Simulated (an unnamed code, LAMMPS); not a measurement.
# Settings and their price: liquid mixture of toluene and H2O at 300 K (108 atoms)

Density of this cell: 0.889 g/cm³. The cell holds 108 atoms: 42 C, 60 H and 6 O. Its edges and angles: a = 10.728 Å, b = 10.728 Å, c = 10.728 Å, α = 90.0°, β = 90.0°, γ = 90.0°. 6 toluene, 6 H2O placed at random, at 0.889 g/cm³; overlaps pushed apart, then 10 ps at 450 K with MMFF94 bonds, angles, torsions, charges and radii (Halgren, J. Comput. Chem. 17, 490 (1996)) in harmonic and 12-6 forms; SPC/E water (Berendsen, Grigera and Straatsma, J. Phys. Chem. 91, 6269 (1987)). Snapshot after 20 ps at 300 K and fixed volume.

Geometry: as in the input.

Reference run: Kohn-Sham DFT, PBE+D4, PAW (set soft_2), plane waves (unnamed code), cutoff 420 eV, Γ point, gaussian smearing of 0.025 eV.

- r.m.s. force component: 0.962 eV/Å
- pressure: 0.8815 GPa
- gap (highest filled to lowest empty level): 4.13 eV
- SCF cycles: 9
- time: 11 s on 4 threads of Arm Neoverse V2, shared host

**Question.** The same geometry is run again with each of these changes. How far do the results move, and how long does each run take?
- charge -1 (spin polarised)
- functional LDA (no dispersion)
- support functions low
- dispersion off

Each row is set against the plane-wave reference (Kohn-Sham DFT, PBE+D4, PAW (set soft_2), plane waves; r.m.s. force component 0.962 eV/Å). Energies are set beside the reference only for runs with its functional, potentials and electron count. Times are for 4 threads of Arm Neoverse V2, shared host. The reference's time includes grids, which some other runs skip.

```csv
run,"Δ force, r.m.s. (meV/Å)",share of r.m.s. force (%),Δ energy (meV/atom),Δ pressure (GPa),Δ gap (eV),cycles,time,host memory (GiB)
reference,-,-,-,-,-,9,11 s,1.2
charge -1 (spin polarised),93.6,9.73,-,-,-,27,41 s,1.8
functional LDA (no dispersion),226,23.5,-,-1.32,-0.126,9,8.4 s,1.1
support functions low,6.84,0.711,-3.79,-0.0301,5.0e-4,11,67 s,2.2
dispersion off,5.32,0.553,-,0.649,0,9,8.7 s,1.2
```

Among the changes of functional, dispersion, potentials or spin set against this reference, functional LDA (no dispersion) moves the forces most, by 226 meV/Å r.m.s. (24 %). The setting support functions low changes forces by 6.8 meV/Å r.m.s. At 108 atoms the run with support functions low takes roughly 6.0 times the time of plane waves (whose run also made extra analyses, so the like-for-like ratio is larger), in 11 SCF cycles against 9. Differences between support functions and plane waves include what basis error the plane-wave run still has. 

[Logs are printed without paths, hosts, clocks, repeated set-up lines and the standing remarks that a program may print on its own settings, such as how far it seeks lower states.]

[Hosts, paths, dates, database ids (printed as entryN), source tags and the programs' standing remarks are cut or masked in the printed files.]

[The MMFF94 radii named for the starting cell were scaled by 0.96; in molecules described by MMFF94, hydrogen bound to N, O or S took a small fixed 12-6 site in their place.]
